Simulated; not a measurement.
# Charge state +1 of Hf_Zn in KZnF3 (Pm-3m)

One charge state (+1) of a substitutional impurity in KZnF3 (Pm-3m), run in a cell of 40 host atoms with 1 Zn taken out and 1 Hf put in.

Method: plane-wave PAW DFT, PBEsol; relaxation and single points of a defect supercell at fixed charge in a uniform background.

### Step 1. Starting point

The cell holds 40 atoms: 8 K, 7 Zn, 24 F and 1 Hf. Cell: a = 8.104 Å, b = 8.104 Å, c = 8.104 Å, α = 90.0°, β = 90.0°, γ = 90.0°. It derives from KZnF3 (space group Pm-3m). Nearest the centre at fractional (0.750, 0.250, 0.250): Hf22 at 0.00 Å, F23 at 2.03 Å, F3 at 2.03 Å, F24 at 2.03 Å, F25 at 2.03 Å, F34 at 2.03 Å, F30 at 2.03 Å, K26 at 3.51 Å. The cell carries charge +1.

Structure file:

```xyz
40
Lattice="8.1038 0.0000 0.0000 0.0000 8.1038 0.0000 0.0000 0.0000 8.1038" Properties=species:S:1:pos:R:3 pbc="T T T"
K     0.0000    0.0000    0.0000
Zn    2.0260    2.0260    2.0260
F     0.0000    2.0260    2.0260
F     2.0260    0.0000    2.0260
F     2.0260    2.0260    0.0000
K     0.0000    0.0000    4.0519
Zn    2.0260    2.0260    6.0779
F     0.0000    2.0260    6.0779
F     2.0260    0.0000    6.0779
F     2.0260    2.0260    4.0519
K     0.0000    4.0519    0.0000
Zn    2.0260    6.0779    2.0260
F     0.0000    6.0779    2.0260
F     2.0260    4.0519    2.0260
F     2.0260    6.0779    0.0000
K     0.0000    4.0519    4.0519
Zn    2.0260    6.0779    6.0779
F     0.0000    6.0779    6.0779
F     2.0260    4.0519    6.0779
F     2.0260    6.0779    4.0519
K     4.0519    0.0000    0.0000
Hf    6.0779    2.0260    2.0260
F     4.0519    2.0260    2.0260
F     6.0779    0.0000    2.0260
F     6.0779    2.0260    0.0000
K     4.0519    0.0000    4.0519
Zn    6.0779    2.0260    6.0779
F     4.0519    2.0260    6.0779
F     6.0779    0.0000    6.0779
F     6.0779    2.0260    4.0519
K     4.0519    4.0519    0.0000
Zn    6.0779    6.0779    2.0260
F     4.0519    6.0779    2.0260
F     6.0779    4.0519    2.0260
F     6.0779    6.0779    0.0000
K     4.0519    4.0519    4.0519
Zn    6.0779    6.0779    6.0779
F     4.0519    6.0779    6.0779
F     6.0779    4.0519    6.0779
F     6.0779    6.0779    4.0519
```

Screening for the image-charge correction: ε∞ = 2.43, ε0 = 9.94, computed on the host (DFPT, PBEsol).

The cell's shortest repeat is 8.1 Å.

The total moment is held at 1 μB.

### Step 2. Relaxing the atoms, PBEsol

Random displacements of about 0.03 Å break the site symmetry at the start, so that the relaxation can reach a distorted minimum if there is one. Forces are taken at one point at (¼, ¼, ¼). The cell holds 1 electron fewer than the neutral one, with a uniform background that keeps it neutral on the whole. The electron count is odd, so at least one spin is unpaired; this run locks the moment at 1 μB.

File qp1_M1.relax/input.yaml:

```yaml
crystal:
  lattice:
    - [4.0519145, 0.0, 0.0]
    - [0.0, 4.0519145, 0.0]
    - [0.0, 0.0, 4.0519145]
  atoms:
    - { symbol: K, position: [0.0, 0.0, 0.0] }
    - { symbol: Zn, position: [0.5, 0.5, 0.5] }
    - { symbol: F, position: [0.0, 0.5, 0.5] }
    - { symbol: F, position: [0.5, 0.0, 0.5] }
    - { symbol: F, position: [0.5, 0.5, 0.0] }
  supercell: [2, 2, 2]
  defects: [{ substitution: { at: 21, symbol: Hf } }]
total_charge: 1
basis:
  ecutwfc: 420
  xc_grid: 2
hamiltonian:
  xc: pbesol
kpoints:
  mp_grid: { grid: [1, 1, 1], shift: [0.25, 0.25, 0.25] }
magnetization:
  spin_polarized: true
  initial_magnetization: 1
  spin_locking: { lock_magnetization: hard }
scf:
  occupations: { method: fixed }
  max_iter: 100
output:
  forces: true
  charged_corrections: { epsilon: 2.43, static_epsilon: 9.94 }
relax:
  f_tol: 0.02
  max_steps: 80
  random_displacement: { amplitude: 0.03, seed: 9065 }
checkpoint:
  write: "../qp1_M1.relax.run"
  compress: false
  write_wavefunctions: true
  write_every: 100000
```

Command:

```bash
$ dft run input.yaml --threads 2 --pin off --max-ram 3768MiB --backend cpu --events-out ev --progress --plain --runs-dir out
```

Numbers of over 12 decimals in the logs are rounded to 6 here.

Log:

```text
[... repeated set-up lines and file paths are left out, and long positions are rounded to six places ...]
Engine: dft, aarch64-unknown-linux-gnu
Pseudopotentials: kind: paw
Pseudopotential: K, paw, valence charge 9, recommended cutoff 420 eV (normal), K.paw
Pseudopotential: Zn, paw, valence charge 12, recommended cutoff 420 eV (normal), Zn.paw
Pseudopotential: F, paw, valence charge 7, recommended cutoff 420 eV (normal), F.paw
Pseudopotential: Hf, paw, valence charge 26, recommended cutoff 420 eV (normal), Hf.paw
Functional definition: PBEsol
  exchange = pbesol_x
  correlation = pbesol_c
Crystal: 40 atoms, lattice volume = 532.195 Å³
Basis set: ecut = 420 eV, 10395 PW (Γ), exchange–correlation on 120×120×120 points (8 copies of the dense FFT grid, shifted against one another)
Bands: 215, of which v1, the nominal top of the filled ones, is band 175 counted from 1 (174 counted from 0)
Symmetry: 1 space group operations
k-points: 1
Non-local potential: K, projectors of the file, l = 0: 3, l = 1: 2, l = 2: 2
Non-local potential: Zn, projectors of the file, l = 0: 2, l = 1: 2, l = 2: 3, l = 3: 1
Non-local potential: F, projectors of the file, l = 0: 2, l = 1: 2, l = 2: 1
Non-local potential: Hf, projectors of the file, l = 0: 3, l = 1: 2, l = 2: 2, l = 3: 3
PAW form: soft (Blöchl's): semilocal exchange-correlation on the pseudo side does not see the compensation charge
PAW frozen core: K, regenerated for the run's functional, and the local potential with it (the file was generated under x = pbe(κ = 0.804, μ = 0.219515), c = pbe(β = 0.066725))
PAW frozen core: Zn, regenerated for the run's functional, and the local potential with it (the file was generated under x = pbe(κ = 0.804, μ = 0.219515), c = pbe(β = 0.066725))
PAW frozen core: F, regenerated for the run's functional, and the local potential with it (the file was generated under x = pbe(κ = 0.804, μ = 0.219515), c = pbe(β = 0.066725))
PAW frozen core: Hf, regenerated for the run's functional, and the local potential with it (the file was generated under x = pbe(κ = 0.804, μ = 0.219515), c = pbe(β = 0.066725))
PAW one-centre angular grid: K, 110 points (default); XC on 64 Gauss nodes
PAW one-centre angular grid: Zn, 590 points (default); XC on 64 Gauss nodes
PAW one-centre angular grid: F, 110 points (default); XC on 64 Gauss nodes
PAW one-centre angular grid: Hf, 590 points (default); XC on 64 Gauss nodes
Initial density: superposition of atomic densities (chi_scale 0.1, normalization cell, long waves kept (reshape's long-wave potential 0.43 eV rms))
Starting moments: Σ|m| = 1 μB on 40 of 40 sites
Initial wavefunctions: pseudopotential atomic-orbital guess
Functional: x = pbesol(κ = 0.804, μ = 0.123457), c = pbesol(β = 0.046)
SCF iter   1: F=—  HF=-70031.929241 eV  |F-HF|=—  |Δ(HF+E_count)|=         —  Δρ=1.30e-1 (↑1.26e-1 ↓1.30e-1)  dr2=5.37e2  dr2_m=2.64e-1  M=1.000 μB ∫|m|=1.076 μB  β_m=0.30  ethr=3.10e-3  ⟨swp⟩=4.0  Hψ=1476  notcnv=0  defer=76
preconditioner: auto → Resta (q_TF=auto, 2.543 Å⁻¹)  ε∞=4.4  [insulator: Δε(μ)=0.040 eV  Ē_g=15.843 eV  n_scr=146 (ndim 8)  ℏωp=29.0 eV  f_vac=0.009  ε∞_Penn≈4.4]
spin=Collinear: Resta preconditioning applied to the charge; magnetization (m = ρ↑ − ρ↓) channel mixes plain (no charge-response kernel on spin).
SCF iter   2: F=—  HF=-69959.497022 eV  |F-HF|=—  |Δ(HF+E_count)|=    7.24e1  Δρ=3.90e-2 (↑3.67e-2 ↓3.90e-2)  dr2=2.74e1  dr2_m=3.53e-2  M=1.000 μB ∫|m|=1.017 μB  β_m=0.31  ethr=3.10e-3  ⟨swp⟩=4.0  Hψ=1084  notcnv=0  defer=68
SCF iter   3: F=—  HF=-69951.759410 eV  |F-HF|=—  |Δ(HF+E_count)|=    7.74e0  Δρ=2.38e-2 (↑2.21e-2 ↓2.38e-2)  dr2=1.16e1  dr2_m=2.02e-2  M=1.000 μB ∫|m|=1.023 μB  β_m=0.49  ethr=3.10e-3  ⟨swp⟩=2.0  Hψ=755  notcnv=0  defer=71
SCF iter   4: F=—  HF=-69947.234556 eV  |F-HF|=—  |Δ(HF+E_count)|=    4.52e0  Δρ=1.50e-2 (↑1.50e-2 ↓7.59e-3)  dr2=2.77e0  dr2_m=2.46e-1  M=1.000 μB ∫|m|=1.062 μB  β_m=0.52  ethr=3.10e-3  ⟨swp⟩=2.0  Hψ=824  notcnv=0  defer=74
SCF iter   5: F=—  HF=-69946.740317 eV  |F-HF|=—  |Δ(HF+E_count)|=   4.94e-1  Δρ=4.83e-3 (↑4.83e-3 ↓3.66e-3)  dr2=3.98e-1  dr2_m=1.22e-2  M=1.000 μB ∫|m|=1.042 μB  β_m=0.55  ethr=7.93e-4  ⟨swp⟩=2.0  Hψ=771  notcnv=0  defer=75
SCF iter   6: F=—  HF=-69946.749459 eV  |F-HF|=—  |Δ(HF+E_count)|=   9.14e-3  Δρ=4.72e-3 (↑4.72e-3 ↓2.55e-3)  dr2=3.13e-1  dr2_m=1.83e-2  M=1.000 μB ∫|m|=1.049 μB  β_m=0.68  ethr=1.14e-4  ⟨swp⟩=2.0  Hψ=768  notcnv=0  defer=77
SCF iter   7: F=—  HF=-69946.825264 eV  |F-HF|=—  |Δ(HF+E_count)|=   7.58e-2  Δρ=9.59e-3 (↑9.59e-3 ↓1.63e-3)  dr2=1.24e0  dr2_m=1.14e-1  M=1.000 μB ∫|m|=1.076 μB  β_m=0.54  ethr=8.98e-5  ⟨swp⟩=3.0  Hψ=773  notcnv=0  defer=77  recentre
SCF iter   8: F=—  HF=-69946.742490 eV  |F-HF|=—  |Δ(HF+E_count)|=   8.28e-2  Δρ=3.09e-3 (↑3.09e-3 ↓8.59e-4)  dr2=1.30e-1  dr2_m=1.02e-2  M=1.000 μB ∫|m|=1.052 μB  β_m=0.77  ethr=8.98e-5  ⟨swp⟩=3.0  Hψ=718  notcnv=0  defer=77
SCF iter   9: F=—  HF=-69946.743346 eV  |F-HF|=—  |Δ(HF+E_count)|=   8.56e-4  Δρ=4.04e-3 (↑4.04e-3 ↓4.61e-4)  dr2=1.63e-1  dr2_m=2.08e-2  M=1.000 μB ∫|m|=1.052 μB  β_m=0.76  ethr=3.73e-5  ⟨swp⟩=2.5  Hψ=595  notcnv=0  defer=77
SCF iter  10: F=—  HF=-69946.746248 eV  |F-HF|=—  |Δ(HF+E_count)|=   2.90e-3  Δρ=3.79e-3 (↑3.79e-3 ↓6.32e-4)  dr2=1.82e-1  dr2_m=1.72e-2  M=1.000 μB ∫|m|=1.051 μB  β_m=0.88  ethr=3.73e-5  ⟨swp⟩=2.0  Hψ=537  notcnv=0  defer=77
SCF iter  11: F=—  HF=-69946.740184 eV  |F-HF|=—  |Δ(HF+E_count)|=   6.06e-3  Δρ=1.09e-3 (↑1.09e-3 ↓3.61e-4)  dr2=1.25e-2  dr2_m=1.24e-3  M=1.000 μB ∫|m|=1.049 μB  β_m=0.71  ethr=3.73e-5  ⟨swp⟩=2.0  Hψ=420  notcnv=0  defer=77
SCF iter  12: F=—  HF=-69946.741119 eV  |F-HF|=—  |Δ(HF+E_count)|=   9.35e-4  Δρ=2.29e-3 (↑2.29e-3 ↓1.62e-4)  dr2=7.52e-2  dr2_m=6.24e-3  M=1.000 μB ∫|m|=1.052 μB  β_m=0.71  ethr=3.57e-6  ⟨swp⟩=2.0  Hψ=715  notcnv=0  defer=77
SCF iter  13: F=—  HF=-69946.739784 eV  |F-HF|=—  |Δ(HF+E_count)|=   1.34e-3  Δρ=1.28e-3 (↑1.28e-3 ↓1.07e-4)  dr2=2.20e-2  dr2_m=1.94e-3  M=1.000 μB ∫|m|=1.050 μB  β_m=0.86  ethr=3.57e-6  ⟨swp⟩=1.5  Hψ=363  notcnv=0  defer=75
SCF iter  14: F=—  HF=-69946.739406 eV  |F-HF|=—  |Δ(HF+E_count)|=   3.78e-4  Δρ=4.66e-4 (↑4.66e-4 ↓1.52e-4)  dr2=2.92e-3  dr2_m=2.39e-4  M=1.000 μB ∫|m|=1.049 μB  β_m=0.69  ethr=3.57e-6  ⟨swp⟩=2.0  Hψ=646  notcnv=0  defer=75
SCF iter  15: F=—  HF=-69946.740208 eV  |F-HF|=—  |Δ(HF+E_count)|=   8.02e-4  Δρ=1.92e-4 (↑1.92e-4 ↓2.65e-5)  dr2=4.21e-4  dr2_m=4.43e-5  M=1.000 μB ∫|m|=1.049 μB  β_m=0.84  ethr=8.37e-7  ⟨swp⟩=1.5  Hψ=397  notcnv=0  defer=71
[...]
NSCF: frozen V_eff on 1 k-points
the band table was solved once a step of the walk had ended and its energy, with any forces and stress, was formed, with the checks that follow a solve (1995 applications of the Hamiltonian). They found nothing against the state; [...]
SCF converged after 6 iterations
Stability checked in part: among states of this total moment the steps that led to this state did not find it unstable. No probe was made; neither looks for a lower state of another moment (fixed_total_moment; see scf.lower_state_search)
Magnetization: 1.0000 μB (175.0000 up, 174.0000 down)
Absolute magnetization: 1.0344 μB (∫|ρ↑−ρ↓|, with the PAW one-centre terms)
Spin contamination: 0.0003 ħ² per cell (⟨S²⟩ above its minimum at these occupations)
Per-site moments (μB) at R_I (Å): [(0.00322252, 1.103453), (0.018461, 0.824610), (0.00539886, 0.819725), [... 37 left out ...]
Free energy (F): -69947.744486 eV
Harris-Foulkes:  -69947.744486 eV  (|F-HF|=9.86e-8)
Internal energy: -69947.744486 eV  (E = F + TS)
E sigma→0 (E₀):  -69947.744486 eV
Fermi energy:    9.216023 (↑ 9.216023, ↓ 4.522691) eV
--- Per-component energies (eV) ---
  E_band       = -1410.476961
  E_kinetic    = 8319.373181
  E_local      = -37873.396673  (includes V_loc(G=0)·N_el)
  E_nonlocal   = 5013.423961
  E_hartree    = 15376.495374
  E_xc         = -4189.613954
  E_vxc        = -4361.694006  (∫ρ·V_xc dr)
  E_paw        = -30140.914691  (= ΣΔE_a)
  E_vpaw       = -3261.218054  (= ΣTr[D̂ρ^β])
  E_aug_tail   = 0.046009  (compensation charges beyond the density's cutoff)
  E_ewald      = -26461.871974
  E_core_change = 8.714281  (= ΣΔE_core)
  E_smearing   = -0.000000  (= −TS)
  E_closure    = -0.000000  (closes the sum)
  E_deformation_potential = 14.305244  (in the stress; not in F)
  Σ components = -69947.744486   (vs F -69947.744486, Δ=0.00e0)
--- Forces (eV/Å), atoms counted from 1 ---
  atom   1  K     -0.00290404     0.01146067     0.00671019
  atom   2  Zn    -0.00206018    -0.00045485     0.00034998
  atom   3  F     -0.00897728     0.00652733    -0.00480648
  atom   4  F     -0.00315223    -0.00078627    -0.00035062
  atom   5  F      0.00162389     0.00132765    -0.00064626
  atom   6  K     -0.00275080    -0.00173535    -0.00124338
  atom   7  Zn    -0.00304538    -0.00008862     0.00154293
  atom   8  F     -0.00080062    -0.00040351     0.00262808
  atom   9  F      0.00017256     0.00283064     0.00008101
  atom  10  F     -0.00101027    -0.00075033     0.00050073
  atom  11  K     -0.00302728    -0.00378782     0.00073302
  atom  12  Zn     0.00332526    -0.00147168    -0.00045486
  atom  13  F     -0.00013716    -0.00386176    -0.00045827
  atom  14  F      0.00325997     0.00132443     0.00106940
  atom  15  F      0.00113516     0.00006065     0.00023185
  atom  16  K      0.00479232     0.00374257     0.00323913
  atom  17  Zn     0.00258398     0.00033305     0.00174921
  atom  18  F     -0.00097321    -0.00139682    -0.00097794
  atom  19  F     -0.00165058    -0.00220208    -0.00125512
  atom  20  F     -0.00078683     0.00126509    -0.00085139
  atom  21  K     -0.00575817    -0.00842736    -0.00464273
  atom  22  Hf     0.00159111     0.00390698     0.00396106
  atom  23  F      0.01045268    -0.00480431     0.00331859
  atom  24  F      0.00224499    -0.00303870     0.00364017
  atom  25  F     -0.00166087    -0.00010944     0.01303035
  atom  26  K      0.00550273    -0.00011804    -0.00289274
  atom  27  Zn     0.00619010     0.00040292     0.00003030
  atom  28  F     -0.00134739     0.00074567    -0.00171817
  atom  29  F      0.00029446    -0.00116695    -0.00036296
  atom  30  F     -0.00156203    -0.00284875    -0.01487524
  atom  31  K      0.00123404     0.00396324     0.00460627
  atom  32  Zn    -0.00507218     0.00135630     0.00141816
  atom  33  F      0.00189770     0.00207751     0.00064041
  atom  34  F     -0.00112558    -0.00043152    -0.00263961
  atom  35  F      0.00119729     0.00054344    -0.00042146
  atom  36  K      0.00312856    -0.00623459    -0.00948365
  atom  37  Zn    -0.00224793     0.00114804    -0.00042821
  atom  38  F      0.00045500     0.00150317     0.00008150
  atom  39  F     -0.00091747     0.00104662    -0.00071099
  atom  40  F     -0.00010656    -0.00142573    -0.00030580
  max |Σ_I F_I| component: 3.64e-5 eV/Å
--- Charged-cell corrections in eV (Makov–Payne, q = +1.000 e, ε = 9.940) ---
  F (periodic)     = -69947.744486  (uncorrected; the corrections below are reported, never added to it)
  E_corr1          = +0.253600  (monopole, q²α_M/2εL)
  F Makov-Payne    = -69947.490886  (F + E_corr1; no measured alignment; for a localised charge, not one spread in a band: unchecked)
  no potential alignment in this run, which stands beside a crystal: run the host's input off dft write-host-input, and read the two finished runs by dft place-levels (neither reads a slab, a wire or a sheet, whose cell leaves a vacuum)
--- Band table (eV) ---
  k-point 0 ↑: bands = ["-56.6177", "-25.7528", "-25.7434", "-25.7301", [... 207 left out ...] "15.6055", "15.6482", "15.6660", "15.6997"]
  k-point 0 ↓: bands = ["-56.6123", "-25.7464", "-25.7375", "-25.7157", [... 207 left out ...] "15.6486", "15.6953", "15.7130", "15.7457"]
--- Relaxed structure (16 steps of the walk, 16 accepted, 0 SCFs on fresh bases) ---
  F+E_penalty+E_count = -69947.74448636 eV   max|allowed force component| = 1.488e-2 eV/Å
  atoms:
    - { symbol: K, position: [0.014406, -0.014465, -0.017887] }
    - { symbol: Zn, position: [0.250184, 0.249905, 0.249839] }
    - { symbol: F, position: [-0.009312, 0.204803, 0.233803] }
    - { symbol: F, position: [0.281961, 0.004310, 0.250283] }
    - { symbol: F, position: [0.265349, 0.250936, 0.003628] }
    - { symbol: K, position: [0.013717, -0.012581, 0.512749] }
    - { symbol: Zn, position: [0.250193, 0.249880, 0.749837] }
    - { symbol: F, position: [-0.003407, 0.250446, 0.765559] }
    - { symbol: F, position: [0.249061, 0.000320, 0.750420] }
    - { symbol: F, position: [0.235043, 0.248804, 0.496074] }
    - { symbol: K, position: [0.018422, 0.514141, -0.017762] }
    - { symbol: Zn, position: [0.250143, 0.749896, 0.249864] }
    - { symbol: F, position: [-0.003856, 0.779656, 0.251316] }
    - { symbol: F, position: [0.218254, 0.495448, 0.249410] }
    - { symbol: F, position: [0.250110, 0.749681, 0.000416] }
    - { symbol: K, position: [0.014898, 0.515703, 0.514036] }
    - { symbol: Zn, position: [0.250184, 0.749876, 0.749860] }
    - { symbol: F, position: [-0.000321, 0.749620, 0.749019] }
    - { symbol: F, position: [0.251399, 0.499428, 0.749398] }
    - { symbol: F, position: [0.250239, 0.750007, 0.499326] }
    - { symbol: K, position: [0.485506, -0.015744, -0.014196] }
    - { symbol: Hf, position: [0.750179, 0.249869, 0.249827] }
    - { symbol: F, position: [0.509620, 0.294691, 0.266085] }
    - { symbol: F, position: [0.712355, 0.010704, 0.288204] }
    - { symbol: F, position: [0.728674, 0.213267, 0.008550] }
    - { symbol: K, position: [0.481791, -0.014208, 0.517540] }
    - { symbol: Zn, position: [0.750157, 0.249890, 0.749787] }
    - { symbol: F, position: [0.503811, 0.249323, 0.734040] }
    - { symbol: F, position: [0.751605, 0.003911, 0.721750] }
    - { symbol: F, position: [0.771961, 0.286809, 0.491066] }
    - { symbol: K, position: [0.486741, 0.512320, -0.013142] }
    - { symbol: Zn, position: [0.750191, 0.749862, 0.249845] }
    - { symbol: F, position: [0.504152, 0.720208, 0.248402] }
    - { symbol: F, position: [0.787681, 0.489119, 0.211351] }
    - { symbol: F, position: [0.749556, 0.778505, 0.003955] }
    - { symbol: K, position: [0.486010, 0.514076, 0.517710] }
    - { symbol: Zn, position: [0.750200, 0.749901, 0.749857] }
    - { symbol: F, position: [0.500712, 0.750183, 0.750759] }
    - { symbol: F, position: [0.748801, 0.495892, 0.777958] }
    - { symbol: F, position: [0.750781, 0.721372, 0.495763] }
```

Wall time 4.9 min (2 threads of Arm Neoverse V2, shared host); peak memory 1.6 GiB.

The steps of the relaxation:

```csv
step,energy less that of the first step (eV),largest force component (eV/Å)
1,0.0000,0.8409
2,-0.7079,0.8386
3,-0.8381,0.1824
4,-0.8583,0.0731
5,-0.8713,0.0633
6,-0.8972,0.1418
7,-0.9403,0.2057
8,-0.9568,0.3622
9,-0.9920,0.2991
10,-1.0021,0.0233
11,-1.0021,0.0233
12,-1.0032,0.0069
13,-1.0036,0.0110
14,-1.0039,0.0283
15,-1.0041,0.0236
16,-1.0043,0.0149
```

The atoms that moved most (Å, from the sites as typed, ahead of the random displacement, the mean shift of all atoms taken out):

```csv
atom,dx,dy,dz,length
F24,-0.307,0.088,0.311,0.445
F34,0.304,-0.087,-0.312,0.444
F3,-0.077,-0.365,-0.130,0.395
F23,0.077,0.363,0.132,0.394
F30,0.177,0.299,-0.071,0.355
F25,-0.174,-0.297,0.070,0.351
F14,-0.259,-0.036,-0.004,0.261
F4,0.258,0.036,0.003,0.260
```

The relaxed structure:

```xyz
40
Lattice="8.1038 0.0000 0.0000 0.0000 8.1038 0.0000 0.0000 0.0000 8.1038" Properties=species:S:1:pos:R:3 pbc="T T T"
K     0.1167   -0.1172   -0.1450
Zn    2.0274    2.0252    2.0247
F    -0.0755    1.6597    1.8947
F     2.2850    0.0349    2.0283
F     2.1503    2.0335    0.0294
K     0.1112   -0.1020    4.1552
Zn    2.0275    2.0250    6.0766
F    -0.0276    2.0296    6.2040
F     2.0183    0.0026    6.0813
F     1.9047    2.0163    4.0201
K     0.1493    4.1665   -0.1439
Zn    2.0271    6.0770    2.0249
F    -0.0312    6.3182    2.0366
F     1.7687    4.0150    2.0212
F     2.0268    6.0753    0.0034
K     0.1207    4.1792    4.1657
Zn    2.0274    6.0769    6.0767
F    -0.0026    6.0748    6.0699
F     2.0373    4.0473    6.0730
F     2.0279    6.0779    4.0465
K     3.9345   -0.1276   -0.1150
Hf    6.0793    2.0249    2.0246
F     4.1299    2.3881    2.1563
F     5.7728    0.0867    2.3356
F     5.9050    1.7283    0.0693
K     3.9044   -0.1151    4.1941
Zn    6.0791    2.0251    6.0761
F     4.0828    2.0205    5.9485
F     6.0909    0.0317    5.8489
F     6.2558    2.3242    3.9795
K     3.9445    4.1518   -0.1065
Zn    6.0794    6.0768    2.0247
F     4.0856    5.8364    2.0130
F     6.3832    3.9637    1.7127
F     6.0743    6.3089    0.0321
K     3.9385    4.1660    4.1954
Zn    6.0795    6.0771    6.0767
F     4.0577    6.0794    6.0840
F     6.0682    4.0186    6.3044
F     6.0842    5.8459    4.0176
```

The largest force component ends at 0.0149 eV/Å, within the tolerance of 0.02 eV/Å. The energy fell by 1.00 eV, counted from the randomly displaced start.

Neighbours of Hf22 at the end:

```csv
atom,distance (Å)
F25,1.985
F30,1.986
F24,1.987
F34,1.987
F3,1.987
F23,1.987
K31,3.691
K6,3.691
K21,3.716
K16,3.719
K36,3.726
K1,3.726
K11,3.744
K26,3.744
```

[end of part 1 of 2]

[Logs are printed without paths, hosts, clocks, repeated set-up lines and the standing remarks that a program may print on its own settings, such as how far it seeks lower states.]

[Hosts, paths, dates, database ids (printed as entryN), source tags and the programs' standing remarks are cut or masked in the printed files.]

[A defect's name tells the site on which it was built; relaxed atoms can leave that site.]

[For some hosts the program warned that the k-mesh of the response run may be too coarse for force constants and the static dielectric constant; such warnings are not shown here.]
